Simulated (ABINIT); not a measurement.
Planning a run of ABINIT 10.8.3 on GaS (P6_3/mmc). The input:

```
acell 3*1.0 Angstrom
rprim 
  3.585000000019 -0.000000000004 0.000000000000
  -1.792500000006 3.104701072586 0.000000000000
  0.000000000000 0.000000000000 15.500000000000
ntypat 2
znucl 31 16
natom 8
typat 1 1 1 1 2 2 2 2
xred 
  0.333333333333 0.666666666667 0.170000000000
  0.666666666667 0.333333333333 0.670000000000
  0.333333333333 0.666666666667 0.330000000000
  0.666666666667 0.333333333333 0.830000000000
  0.333333333333 0.666666666667 0.600000000000
  0.666666666667 0.333333333333 0.100000000000
  0.333333333333 0.666666666667 0.900000000000
  0.666666666667 0.333333333333 0.400000000000
pp_dirpath "pseudos"
pseudos "Ga.upf, S.upf"
ecut 36
ngkpt 3 3 1
nshiftk 1
shiftk 0 0 0
kptopt 1
chksymbreak 0
iscf -2
irdden 1
istwfk *1
nband 471
nbdbuf 42
tolwfr 1e-09
nstep 60
prtvol 0
indata_prefix "in"
outdata_prefix "out"
tmpdata_prefix "tmp"
```

```sh
OMP_NUM_THREADS=1 mpirun -n 8 abinit run.abi > log
```

**Question.** How long will it take on 8 MPI ranks of AMD EPYC 7R43, shared host, and how much memory?

It took 14 min; on shared hardware allow 6.8 min to 27 min. Peak host memory was 1.1 GiB.

[Paths, hosts, dates, memory and timing lines, banners, echoed tables and standing remarks are left out of the program output.]

[Logs are printed without paths, hosts, clocks, repeated set-up lines and the standing remarks that a program may print on its own settings, such as how far it seeks lower states.]

[Runs of the session that timed out or met a known fault of the program may be left out.]

[Hosts, paths, dates, database ids (printed as entryN), source tags and the programs' standing remarks are cut or masked in the printed files.]

[G0W0 gaps are taken among the corrected bands and points alone; a level outside them can change the order at an edge.]

[Where the unnamed code stands beside ABINIT at settings called matched, ABINIT's density can come from a denser mesh and the files from another edition; pairs whose starting gaps differed by over 0.03 eV were left out, so agreement reads better than it is.]
